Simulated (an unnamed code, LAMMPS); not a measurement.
## Amorphous Si (127 atoms): a short ab initio trajectory

Wanted: a short trajectory of amorphous Si (127 atoms) with its pair distributions.

Main program and level: unnamed code; Kohn-Sham DFT, PBE, PAW (set soft_2), plane waves.

**Experiments to compare with.** Si-Si coordination number quoted from the high-resolution X-ray diffraction study of Laaziri et al (as quoted in “Relationship between diffraction peak, network topology, and amorphous-forming ability in silicon and silica”, 2021, PMC8590056): number of Si about Si 3.9.

Most raw output is cut from this account.

## 1. Starting point

The cell holds 127 atoms: 127 Si. Cell: a = 13.787 Å, b = 13.787 Å, c = 13.787 Å, α = 90.0°, β = 90.0°, γ = 90.0°. 127 atoms (127 Si) placed at random at 2.26 g/cm³, melted at 2500 K for 20 ps at fixed volume with the modified Tersoff potential (Kumagai, Izumi, Hara and Sakai, Comput. Mater. Sci. 39, 457 (2007)). Quenched from 2500 K to 300 K at 10 K/ps and fixed volume, held 5 ps.

Limits known from the start: The quench rate of 10 K/ps far exceeds what a furnace or splat quench reaches, so expect more defects and frozen-in strain than in a real sample. The network of bonds at the start is that of the classical potential that made the cell. The Brillouin zone is sampled at Γ only, in a cell whose shortest periodic width is 14 Å.

## 2. Making the structure

A classical potential supplies the starting structure, since it reaches far longer times than DFT.

This step: classical MD, modified Tersoff potential (Kumagai, Izumi, Hara and Sakai, Comput. Mater. Sci. 39, 457 (2007)) (LAMMPS 22 Jul 2025 - Update 4).

Contents of in.lmp:

```
# melt-quench of Si127
units metal
atom_style atomic
boundary p p p
region box block 0 13.7871 0 13.7871 0 13.7871
create_box 1 box
mass 1 28.0850   # Si
create_atoms 1 random 127 607586 NULL overlap 1.97 maxtry 2000
pair_style tersoff/mod
pair_coeff * * Si.tersoff.mod Si
neigh_modify delay 0 every 1 check yes
thermo_style custom step time temp pe press density
thermo_modify norm yes
timestep 0.001
thermo 100
min_style cg
minimize 1e-4 1e-4 200 2000
reset_timestep 0
velocity all create 2500 607587 mom yes dist gaussian
fix lim all nve/limit 0.05
fix lan all langevin 2500 2500 0.1 607588 zero yes
thermo 500
run 1000 post no
unfix lim
unfix lan
thermo 3333
fix md all nvt temp 2500 2500 0.1
run 20000 post no
unfix md
thermo 22000
fix md all nvt temp 2500 300 0.1
run 220000 post no
unfix md
thermo 2500
fix md all nvt temp 300 300 0.1
run 5000 post no
unfix md
write_dump all custom glass.dump id type xs ys zs modify sort id
```

Run with:

```console
$ lmp -in in.lmp -log none -nocite
```

## 3. Single point at the start

A single point comes first, to see the forces before anything moves.

Contents of input.yaml:

```yaml
crystal:
  lattice:
    - [13.7871, 0.0, 0.0]
    - [0.0, 13.7871, 0.0]
    - [0.0, 0.0, 13.7871]
  atoms:
    - { symbol: Si, position: [0.315, 0.03086, 0.42704] }
    - { symbol: Si, position: [0.13345, 0.41207, 0.73895] }
    - { symbol: Si, position: [0.61827, 0.65031, 0.69708] }
    - { symbol: Si, position: [0.39799, 0.34713, 0.12447] }
    - { symbol: Si, position: [0.5145, 0.57362, 0.58582] }
    - { symbol: Si, position: [0.9832, 0.64075, 0.71319] }
    - { symbol: Si, position: [0.51322, 0.86828, 0.33341] }
    - { symbol: Si, position: [0.9149, 0.85319, 0.24427] }
    - { symbol: Si, position: [0.39329, 0.9997, 0.93026] }
    - { symbol: Si, position: [0.63027, 0.75676, 0.25354] }
    - { symbol: Si, position: [0.40258, 0.9784, 0.693] }
    - { symbol: Si, position: [0.74968, 0.75272, 0.61357] }
    - { symbol: Si, position: [0.82538, 0.3031, 0.1717] }
    - { symbol: Si, position: [0.98929, 0.4596, 0.98314] }
    - { symbol: Si, position: [0.59068, 0.95415, 0.4638] }
    - { symbol: Si, position: [0.49175, 0.19342, 0.57839] }
    - { symbol: Si, position: [0.07962, 0.30181, 0.62289] }
    - { symbol: Si, position: [0.94658, 0.66902, 0.2145] }
    - { symbol: Si, position: [0.86778, 0.85502, 0.41245] }
    - { symbol: Si, position: [0.1203, 0.06473, 0.79577] }
    - { symbol: Si, position: [0.4307, 0.44542, 0.85343] }
    - { symbol: Si, position: [0.74456, 0.27597, 0.92953] }
    - { symbol: Si, position: [0.27181, 0.45869, 0.09257] }
    - { symbol: Si, position: [0.35381, 0.88393, 0.13778] }
    - { symbol: Si, position: [0.27334, 0.48053, 0.92319] }
    - { symbol: Si, position: [0.8647, 0.13396, 0.23302] }
    - { symbol: Si, position: [0.88098, 0.21892, 0.72905] }
    - { symbol: Si, position: [0.60762, 0.53332, 0.44745] }
    - { symbol: Si, position: [0.85243, 0.09737, 0.49136] }
    - { symbol: Si, position: [0.01733, 0.05966, 0.53746] }
    - { symbol: Si, position: [0.13566, 0.80288, 0.49729] }
    - { symbol: Si, position: [0.21612, 0.89126, 0.23486] }
    [... 89 atom lines left out ...]
    - { symbol: Si, position: [0.35316, 0.6085, 0.34707] }
    - { symbol: Si, position: [0.87388, 0.38175, 0.69516] }
    - { symbol: Si, position: [0.84879, 0.58751, 0.82397] }
    - { symbol: Si, position: [0.04089, 0.12419, 0.9396] }
    - { symbol: Si, position: [0.48856, 0.50239, 0.32829] }
    - { symbol: Si, position: [0.24106, 0.52323, 0.64683] }
kpoints:
  mp_grid: { grid: [1, 1, 1] }
hamiltonian:
  xc: pbe
scf:
  occupations: { method: fermi_dirac, width: 0.025 }
output:
  forces: true
  stress: true
```

Run with:

```console
$ dft run input.yaml --threads 4 --pin off --max-ram 8192MiB --backend cpu --events-out ev --progress --plain --runs-dir out
```

Wall time 21 s (4 threads of Arm Neoverse V2, shared host); peak memory 2.8 GiB.

The run gave:

```
free energy            : -80716.1484 eV
free energy per atom   : -635.5602 eV/atom
SCF cycles             : 9
pressure               : -0.6 GPa
r.m.s. force component : 0.5062 eV/Å
longest force          : 1.926 eV/Å
Fermi energy           : 6.181 eV
```

The r.m.s. force component of 0.51 eV/Å and the pressure of -0.60 GPa set the starting point.

Neighbours are counted within 2.88 Å (Si-Si).

Length of the force by element and coordination:

| element | coordination | atoms | mean length of the force (eV/Å) | spread | least | most |
| --- | --- | --- | --- | --- | --- | --- |
| Si | all | 127 | 0.806 | 0.344 | 0.0964 | 1.93 |
| Si | 4 | 121 | 0.801 | 0.339 | 0.0964 | 1.93 |
| Si | 5 | 6 | 0.913 | 0.431 | 0.167 | 1.47 |

## 4. Dynamics started at 600 K

Without a thermostat the total energy must stay constant, which tests forces and time step. The time step is 2.0 fs.

Edit input.yaml of step 3 so:

```diff
@@ -16 +16,8 @@
   stress: true
+md:
+  timestep: 2.0
+  n_steps: 88
+  ensemble: nve
+  temperature: 600
+  initial_velocities: maxwell_boltzmann
+  seed: 2431
```

Run time: 23 min. Hardware: 4 threads; peak memory 3.1 GiB; 88 min of CPU time.

The program notes that the SCF threshold is loose for the stress and it switched symmetry off.

The trajectory, sampled:

| time (fs) | T (K) | potential (meV/atom) | conserved (meV/atom) |
| --- | --- | --- | --- |
| 0.0 | 600 | 0.0 | 0.00 |
| 12.0 | 491 | 14.0 | 0.09 |
| 24.0 | 399 | 25.9 | 0.13 |
| 36.0 | 482 | 15.2 | 0.06 |
| 46.0 | 493 | 13.8 | 0.04 |
| 58.0 | 402 | 25.5 | 0.12 |
| 70.0 | 433 | 21.5 | 0.09 |
| 82.0 | 479 | 15.6 | 0.07 |
| 94.0 | 468 | 17.0 | 0.10 |
| 106.0 | 491 | 14.0 | 0.08 |
| 118.0 | 500 | 12.9 | 0.07 |
| 130.0 | 461 | 18.0 | 0.10 |
| 140.0 | 474 | 16.2 | 0.08 |
| 152.0 | 482 | 15.2 | 0.07 |
| 164.0 | 443 | 20.2 | 0.09 |
| 176.0 | 451 | 19.2 | 0.10 |

Mean square displacement from the first frame to the last: Si 0.12 Å².

The mean square displacement, Si by time lag:

| time lag (fs) | mean square displacement, Si (Å²) |
| --- | --- |
| 2.0 | 1.7e-4 |
| 4.0 | 6.6e-4 |
| 8.0 | 0.00259 |
| 12.0 | 0.00568 |
| 18.0 | 0.0121 |
| 22.0 | 0.0173 |
| 26.0 | 0.0229 |
| 30.0 | 0.0287 |
| 34.0 | 0.0346 |
| 36.0 | 0.0375 |
| 40.0 | 0.0430 |
| 48.0 | 0.0530 |
| 52.0 | 0.0575 |
| 54.0 | 0.0596 |
| 58.0 | 0.0635 |
| 62.0 | 0.0672 |
| 66.0 | 0.0708 |
| 70.0 | 0.0744 |
| 76.0 | 0.0800 |
| 80.0 | 0.0839 |
| 84.0 | 0.0880 |
| 88.0 | 0.0923 |

Over the second half of 176 fs the temperature averages 472 K with swings of 19 K r.m.s. The conserved energy stays within 0.14 meV/atom, peak to peak. The atoms reach a mean square displacement of 0.12 Å² at the end; the farthest move is 1.11 Å. The mean temperature of 472 K lies well off the 600 K of the input: without a thermostat, part of the starting kinetic energy flows into potential energy (about half from a start near a minimum). The count of bonds goes from 257 in the first frame to 255 in the last, by one set of cutoffs: 3 pairs passed out of them and 1 came within. The run spans 0.18 ps, too short for its means to be equilibrium values.

## 5. Local order late in the run

The g(r) is a mean over the second half; what follows it is taken at the last frame.

Bonds before and after, by the cutoffs listed below:

| pair | bonds before | bonds after | mean before (Å) | mean after (Å) | spread before (Å) | spread after (Å) |
| --- | --- | --- | --- | --- | --- | --- |
| Si-Si | 257 | 255 | 2.397 | 2.400 | 0.083 | 0.099 |

Density 2.26 g/cm³, 20.64 Å³ an atom.

Mean of 16 frames. Pair distribution function in bins of 0.1 Å:

| r (Å) | total |
| --- | --- |
| 2.05 | 0.00 |
| 2.15 | 0.05 |
| 2.25 | 1.60 |
| 2.35 | 4.95 |
| 2.45 | 3.48 |
| 2.55 | 1.03 |
| 2.65 | 0.29 |
| 2.75 | 0.09 |
| 2.85 | 0.04 |
| 2.95 | 0.03 |
| 3.05 | 0.06 |
| 3.15 | 0.13 |
| 3.25 | 0.30 |
| 3.35 | 0.63 |
| 3.45 | 0.96 |
| 3.55 | 1.25 |
| 3.65 | 1.42 |
| 3.75 | 1.69 |
| 3.85 | 1.79 |
| 3.95 | 1.93 |
| 4.05 | 1.82 |
| 4.15 | 1.51 |
| 4.25 | 1.25 |
| 4.35 | 1.15 |
| 4.45 | 0.91 |
| 4.55 | 0.84 |
| 4.65 | 0.81 |
| 4.75 | 0.72 |
| 4.85 | 0.73 |
| 4.95 | 0.79 |
| 5.05 | 0.68 |
| 5.15 | 0.75 |
| 5.25 | 0.71 |
| 5.35 | 0.86 |
| 5.45 | 0.92 |
| 5.55 | 1.05 |
| 5.65 | 1.12 |
| 5.75 | 1.12 |
| 5.85 | 1.06 |
| 5.95 | 1.13 |
| 6.05 | 1.07 |
| 6.15 | 1.01 |
| 6.25 | 0.99 |
| 6.35 | 0.93 |

Bonds by pair of elements; cutoffs follow the first minimum of g(r), held within bounds set by covalent radii, and pairs that aren't listed don't count as bonded:

| pair A-B | cutoff (Å) | bonds | mean length (Å) | spread (Å) | shortest (Å) | B about A | A about B |
| --- | --- | --- | --- | --- | --- | --- | --- |
| Si-Si | 2.93 | 255 | 2.4 | 0.099 | 2.18 | 4.02 | 4.02 |

How many atoms have how many bonded neighbours:

| element | mean | 3 | 4 | 5 |
| --- | --- | --- | --- | --- |
| Si | 4.02 | 1 | 123 | 3 |

Bond angles, per cent of each kind in bins of 5°:

| angle (°) | Si-Si-Si |
| --- | --- |
| 50–55 | 0.1 |
| 55–60 | 0.0 |
| 60–65 | 0.3 |
| 65–70 | 0.0 |
| 70–75 | 0.1 |
| 75–80 | 0.1 |
| 80–85 | 1.7 |
| 85–90 | 4.0 |
| 90–95 | 7.0 |
| 95–100 | 11.7 |
| 100–105 | 15.4 |
| 105–110 | 14.8 |
| 110–115 | 13.5 |
| 115–120 | 12.2 |
| 120–125 | 8.7 |
| 125–130 | 5.2 |
| 130–135 | 2.3 |
| 135–140 | 1.7 |
| 140–145 | 0.4 |
| 145–150 | 0.4 |
| 150–155 | 0.1 |
| 155–160 | 0.0 |
| 160–165 | 0.1 |
| 165–170 | 0.1 |

Bond angles (no mean is given where the spread exceeds 20°):

| angle | count | mean (°) | spread (°) |
| --- | --- | --- | --- |
| Si-Si-Si | 771 | 109 | 13.2 |

Bond length by coordination (bonds to H left out):

| element | coordination | atoms | mean bond length (Å) |
| --- | --- | --- | --- |
| Si | 3 | 1 | 2.38 |
| Si | 4 | 123 | 2.40 |
| Si | 5 | 3 | 2.54 |

Rings of the network by King's shortest-path rule, up to 12 atoms, one path for each pair of neighbours; H, halogens, alkali and alkaline-earth atoms are left out, and the last column divides by all other atoms, bonded or not:

| ring size (atoms) | rings | per network atom |
| --- | --- | --- |
| 3 | 1 | 0.008 |
| 4 | 3 | 0.024 |
| 5 | 56 | 0.441 |
| 6 | 102 | 0.803 |
| 7 | 67 | 0.528 |
| 8 | 3 | 0.024 |

The first peak of g(r) lies near 2.4 Å. With the cutoffs above, 97 % of Si atoms have 4 bonded neighbours. The Si-Si-Si angle averages 109° with a spread of 13°. Bonds at Si atoms with 4 neighbours average 2.40 Å, against 2.54 Å at those with 5. Rings of 6 atoms are the most common (44 % of those counted); sizes run from 3 to 8.

(Part 1 of 2 ends here.)

[Logs are printed without paths, hosts, clocks, repeated set-up lines and the standing remarks that a program may print on its own settings, such as how far it seeks lower states.]

[Hosts, paths, dates, database ids (printed as entryN), source tags and the programs' standing remarks are cut or masked in the printed files.]
